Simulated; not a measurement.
Two G0W0 runs on GaS (layers cut from the bulk crystal).

The cell holds 8 atoms: 4 S and 4 Ga. Its edges and angles: a = 3.546 Å, b = 3.546 Å, c = 47.400 Å, α = 90.0°, β = 90.0°, γ = 120.0°. It derives from GaS. Regions: layer 1, 4 atoms (2 S and 2 Ga); layer 2, 4 atoms (2 S and 2 Ga). Vacuum lies along c.

```xyz
8
Lattice="3.5464 0.0000 0.0000 -1.7732 3.0713 0.0000 0.0000 0.0000 47.4000" Properties=species:S:1:pos:R:3
S     2.2801    0.7311   17.6452
Ga   -1.2663    2.7786   18.7372
Ga   -1.2663    2.7786   21.1558
S     0.5069    1.7549   22.2436
S    -1.2663    2.7786   25.1564
Ga    0.5069    1.7549   26.2442
Ga    0.5069    1.7549   28.6628
S     2.2801    0.7311   29.7548
```

The structure was relaxed with PBEsol-D3(BJ). The runs that relaxed it are not among those shown.

The first (start PBEsol, 6×6×1 mesh, 414 empty bands, screening to 50 eV, PAW set soft_1 files; 4 threads of Arm Neoverse V2, shared host) gave, on its mesh: starting gap 2.06 eV, G0W0 gap 3.03 eV, mean of 1 + 4πα/V (set by the cell height) 2.41, 4.2 min.

The second gave: starting gap 2.06 eV, G0W0 gap 2.95 eV, mean of 1 + 4πα/V (set by the cell height) 2.42, 88 s.

Question: What was changed in the input? Choose among start, files, mesh, bands and cutoff, frequency model or another key.

Changed: empty bands from 414 to 173 and screening cutoff (eV) from 50.0 to 28. The starting gap stayed, which rules out the functional and points to the GW step. Other changes could give like numbers; this is the one that was made.

Limits: not at the basis limit; coarse mesh for a sheet; no spin-orbit coupling.

[Paths, hosts, dates, memory and timing lines, banners, echoed tables and standing remarks are left out of the program output.]

[Logs are printed without paths, hosts, clocks, repeated set-up lines and the standing remarks that a program may print on its own settings, such as how far it seeks lower states.]

[Runs of the session that timed out or met a known fault of the program may be left out.]

[Cells called generated may have been cut or substituted from an entry of the Crystallography Open Database or the Materials Project.]

[Hosts, paths, dates, database ids (printed as entryN), source tags and the programs' standing remarks are cut or masked in the printed files.]
